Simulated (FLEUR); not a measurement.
# How the k mesh moves the magnetism of NaMoO2

Aim: see how far the moments of NaMoO2 move with the k mesh, and what each rung costs.

Method: PBE with U = 2.5 eV, J = 0.5 eV on Mo d (around mean field); all-electron FLAPW, Dirac cores, scalar-relativistic bands, in FLEUR MaX-R8.1.

Report form: the programs' logs are mostly left out.

**1. The starting structure**

It takes space group R-3m (No. 166, trigonal). The conventional cell has a = 3.234 Å, b = 3.234 Å, c = 15.658 Å, α = 90.00°, β = 90.00°, γ = 120.00°. Nearest to Na lie 6 O at 2.42 Å. Nearest to Mo lie 6 O at 2.15 Å. O has 3 Mo at 2.15 Å and 3 Na at 2.42 Å nearest. Farther neighbours and most contacts between anions are not listed.

Structure file:

```xyz
4
Lattice="1.6168 0.9334 5.2193 -1.6168 0.9334 5.2193 0.0000 -1.8669 5.2193" Properties=species:S:1:pos:R:3 pbc="T T T"
Na    0.0000    0.0000    7.8290
Mo    0.0000    0.0000    0.0000
O     0.0000    0.0000    4.1510
O     0.0000    0.0000   11.5070
```

The cell comes from a database of computed structures and need not be the stable phase.

**2. Rung 1 (mesh 2×2×2), start ferro +**

The ladder starts at a coarse mesh; cost grows with the number of points.

inpgen writes inp.xml from crystal.txt; cutoffs, mixing, functional, smearing and local orbitals are then set in the file. The k list default-1 (kpts.xml, not shown) is a Γ-centred 2×2×2 mesh; where the ranks do not divide the number of points, some are split in two of half the weight.

The input, inp.xml:

```
<?xml version="1.0" encoding="UTF-8" standalone="no"?>
<fleurInput fleurInputVersion="0.39">
   <comment>
      NaMoO2
   </comment>
   <calculationSetup>
      <cutoffs Kmax="4.2" Gmax="12.6" GmaxXC="12.6" numbands="0"/>
      <scfLoop itmax="130" minDistance="0.0001" maxIterBroyd="15" imix="Anderson" alpha="0.05" precondParam="0.0" spinf="2.0" sdNocoIR="T"/>
      <coreElectrons ctail="T" frcor="F" kcrel="0" coretail_lmax="0"/>
      <xcFunctional name="pbe" relativisticCorrections="F"/>
      <magnetism jspins="2"/>
      <soc l_soc="F" theta="0.0" phi="0.0" spav="F"/>
      <expertModes spex="0" secvar="F"/>
      <geometryOptimization l_f="F" forcealpha="1.0" forcemix="BFGS" epsdisp="0.00001" epsforce="0.00001"/>
      <ldaU l_linMix="F" mixParam="0.05" spinf="1.0"/>
   </calculationSetup>
   <cell>
      <bzIntegration valenceElectrons="35.0" mode="hist" fermiSmearingEnergy="0.00110248">
         <kPointListSelection listName="default-1"/>
         <xi:include xmlns:xi="http://www.w3.org/2001/XInclude" href="kpts.xml"> </xi:include>
      </bzIntegration>
      <xi:include xmlns:xi="http://www.w3.org/2001/XInclude" href="sym.xml"> </xi:include>
      <bulkLattice scale="1.0">
         <bravaisMatrix>
            <row-1>    3.0552627072300593     1.7639567465205421     9.8630793282319598</row-1>
            <row-2>   -3.0552627072300593     1.7639567465205421     9.8630793282319598</row-2>
            <row-3>    0.0000000000000000    -3.5279134928710087     9.8630793282508584</row-3>
         </bravaisMatrix>
      </bulkLattice>
   </cell>
   <atomSpecies>
      <species name="Sodium (Na)" element="Na" atomicNumber="11">
         <mtSphere radius="2.8" gridPoints="925" logIncrement="0.012"/>
         <atomicCutoffs lmax="10" lnonsphr="8"/>
         <electronConfig flipSpins="F">
            <coreConfig>(1s1/2)</coreConfig>
            <valenceConfig>(2s1/2) (2p1/2) (2p3/2) (3s1/2)</valenceConfig>
            <stateOccupation state="(3s1/2)" spinUp="0.500000" spinDown="0.500000"/>
         </electronConfig>
         <energyParameters s="3" p="3" d="3" f="4"/>
         <lo type="SCLO" l="0" n="2" eDeriv="0"/>
         <lo type="SCLO" l="1" n="2" eDeriv="0"/>
      </species>
      <species name="Molybdenum2.000" element="Mo" atomicNumber="42">
         <mtSphere radius="2.53" gridPoints="837" logIncrement="0.015"/>
         <atomicCutoffs lmax="10" lnonsphr="8"/>
         <electronConfig flipSpins="F">
            <coreConfig>(1s1/2) (2s1/2) (2p1/2) (2p3/2) (3s1/2) (3p1/2) (3p3/2) (3d3/2) (3d5/2)</coreConfig>
            <valenceConfig>(4s1/2) (4p1/2) (4p3/2) (5s1/2) (4d3/2) (4d5/2)</valenceConfig>
            <stateOccupation state="(5s1/2)" spinUp="0.5" spinDown="0.5"/>
            <stateOccupation state="(4d3/2)" spinUp="1.0" spinDown="1.0"/>
            <stateOccupation state="(4d5/2)" spinUp="2.5" spinDown="0.5"/>
         </electronConfig>
         <energyParameters s="5" p="5" d="4" f="4"/>
         <ldaU l="2" U="2.5" J="0.5" l_amf="T"/>
         <lo type="SCLO" l="0" n="4" eDeriv="0"/>
         <lo type="SCLO" l="1" n="4" eDeriv="0"/>
      </species>
      <species name="Oxygen (O)" element="O" atomicNumber="8">
         <mtSphere radius="1.43" gridPoints="473" logIncrement="0.022"/>
         <atomicCutoffs lmax="6" lnonsphr="4"/>
         <electronConfig flipSpins="F">
            <coreConfig>(1s1/2)</coreConfig>
            <valenceConfig>(2s1/2) (2p1/2) (2p3/2)</valenceConfig>
            <stateOccupation state="(2p1/2)" spinUp="0.666667" spinDown="0.666667"/>
            <stateOccupation state="(2p3/2)" spinUp="1.333333" spinDown="1.333333"/>
         </electronConfig>
         <energyParameters s="2" p="2" d="3" f="4"/>
      </species>
   </atomSpecies>
   <atomGroups>
      <atomGroup species="Sodium (Na)">
         <relPos label="                   1">1.000/2.000 1.000/2.000 1.000/2.000</relPos>
         <force calculate="T" relaxXYZ="TTT"/>
      </atomGroup>
      <atomGroup species="Molybdenum2.000">
         <relPos label="                   2">.0000000000 .0000000000 .0000000000</relPos>
         <force calculate="T" relaxXYZ="TTT"/>
      </atomGroup>
      <atomGroup species="Oxygen (O)">
         <relPos label="                   3">.2651039500 .2651039500 .2651039500</relPos>
         <relPos label="                   4">-.2651039500 -.2651039500 -.2651039500</relPos>
         <force calculate="T" relaxXYZ="TTT"/>
      </atomGroup>
   </atomGroups>
   <output dos="F" band="F" slice="F">
      <bandDOS minEnergy="-.5*Htr" maxEnergy="0.5*Htr" sigma="0.015" storeEVData="T"/>
      <plotting iplot="0" polar="F">
         <plot TwoD="T" vec1="  1.0  0.0  0.0" vec2="  0.0  1.0  0.0" vec3="  0.0  0.0  1.0" zero="  0.0  0.0  0.0" file="plot"/>
      </plotting>
      <moessbauerParams electricFieldGradient="F" isomerShift="F" coreHyperfine="F" valenceHyperfine="F"/>
   </output>
</fleurInput>
```

The input, crystal.txt:

```
NaMoO2
&input film=F cartesian=F /
1.61677539801  0.93344571129  5.21931680990
-1.61677539801  0.93344571129  5.21931680990
0.00000000000  -1.86689142249  5.21931680991
1.8897261246
1.0 1.0 1.0

4
11 0.50000000000  0.50000000000  0.50000000000
42 0.00000000000  0.00000000000  0.00000000000 : 2.000
8 0.26510395000  0.26510395000  0.26510395000
8 0.73489605000  0.73489605000  0.73489605000

&kpt div1=2 div2=2 div3=2 gamma=T /
```

Command:

```sh
$ OMP_NUM_THREADS=1 inpgen -f crystal.txt > inpgen.log  # inp.xml is then edited as shown
$ OMP_NUM_THREADS=1 mpirun -n 4 fleur_MPI > fleur.log
```

Elapsed: 98 s, on 4 MPI ranks of Intel Xeon Platinum 8488C (Sapphire Rapids), shared host; peak memory 0.34 GiB.

The run stopped without converging, so none of its numbers is a property of the system.

After 130 cycles the density distance stands at 0.41 me/bohr³, above the threshold of 0.0001.

**3. Rung 2 (mesh 4×4×4), start ferro +**

The k list default-1 (kpts.xml, not shown) is a Γ-centred 4×4×4 mesh.

inp.xml is that of step 2.

Edit crystal.txt of step 2 so:

```diff
@@ -14,2 +14,2 @@
 
-&kpt div1=2 div2=2 div3=2 gamma=T /
+&kpt div1=4 div2=4 div3=4 gamma=T /
```

It took 30 s on 4 MPI ranks; peak memory 0.34 GiB; 2 min of CPU time.

Spin moment in the muffin-tin sphere by atom:

```csv
atom,spin moment in the muffin-tin sphere (μB)
Na1,0.02
Mo2,2.36
O3,0.13
O4,0.13
```

This step gave:

```
free energy                                                       : -118708.8078 eV
program's band gap on this mesh (in a metal only a level spacing) : 0.7055 eV
magnetization                                                     : 3 μB
final state                                                       : ferromagnetic
```

After 26 cycles the largest moment stands at 2.36 μB.

**4. Rung 3 (mesh 6×6×6), start ferro +**

The k list default-1 (kpts.xml, not shown) is a Γ-centred 6×6×6 mesh.

inp.xml is that of step 3.

Edit crystal.txt of step 3 so:

```diff
@@ -14,2 +14,2 @@
 
-&kpt div1=4 div2=4 div3=4 gamma=T /
+&kpt div1=6 div2=6 div3=6 gamma=T /
```

Elapsed: 39 s, on 4 MPI ranks; peak memory 0.34 GiB; 2.6 min of CPU time.

Read from the output:

* free energy: -118708.8130 eV
* program's band gap on this mesh (in a metal only a level spacing): 0.6752 eV
* magnetization: 3 μB
* final state: ferromagnetic
* largest moment: 2.360 μB

The largest moment is that of rung 2, at 1.3 times its CPU time.

**5. Rung 4 (mesh 8×8×8), start ferro +**

The k list default-1 (kpts.xml, not shown) is a Γ-centred 8×8×8 mesh.

inp.xml is that of step 4.

Edit crystal.txt of step 4 so:

```diff
@@ -14,2 +14,2 @@
 
-&kpt div1=6 div2=6 div3=6 gamma=T /
+&kpt div1=8 div2=8 div3=8 gamma=T /
```

The job ended after 74 s (4 MPI ranks; peak memory 0.35 GiB).

Numbers from this step:

```
free energy                                                       : -118708.8113 eV
program's band gap on this mesh (in a metal only a level spacing) : 0.6801 eV
magnetization                                                     : 3 μB
final state                                                       : ferromagnetic
largest moment                                                    : 2.360 μB
```

The largest moment is that of rung 3, at 1.9 times its CPU time.

**6. Rung 5 (mesh 10×10×10), start ferro +**

The k list default-1 (kpts.xml, not shown) is a Γ-centred 10×10×10 mesh.

inp.xml is that of step 5.

Edit crystal.txt of step 5 so:

```diff
@@ -14,2 +14,2 @@
 
-&kpt div1=8 div2=8 div3=8 gamma=T /
+&kpt div1=10 div2=10 div3=10 gamma=T /
```

Run time: 95 s. Hardware: 4 MPI ranks; peak memory 0.36 GiB.

Read from the output:

* free energy: -118708.8096 eV
* program's band gap on this mesh (in a metal only a level spacing): 0.6787 eV
* magnetization: 3 μB
* final state: ferromagnetic
* largest moment: 2.360 μB

The largest moment is that of rung 4, at 1.3 times its CPU time.

**7. Side by side**

Ladder, by row:

```csv
rung,mesh,state from the first start,"moment, first (μB)","CPU time (s), all starts"
2,4x4x4,ferromagnetic,2.362,118.2
3,6x6x6,ferromagnetic,2.36,155.3
4,8x8x8,ferromagnetic,2.36,296.4
5,10x10x10,ferromagnetic,2.36,381
```

**8. What came out**

```
range of the moment in the table, first start             : 2.36 to 2.36 μB
range of CPU time                                         : 2 min to 6.4 min
first rung from which all stay within 0.03 μB of the last : 2
```

In words: From rung 2 on the result stays within 0.0026 μB of the last rung, inside the margin of 0.03 μB set for it, at 31 % of the last rung's cost. Rung 1 gave no finished run and is missing from the table. Only the parallel order fits this cell, so the ladder says nothing of other orders.

[Logs and program files are shortened in this print: banners, set-up blocks, solver, clock and traceback lines can be left out without a mark of their own.]

[Logs are printed without paths, hosts, clocks, repeated set-up lines and the standing remarks that a program may print on its own settings, such as how far it seeks lower states.]

[Hosts, paths, dates, database ids (printed as entryN), source tags and the programs' standing remarks are cut or masked in the printed files.]

[Where a cell is said to come from a database of computed structures, the database is the Materials Project.]
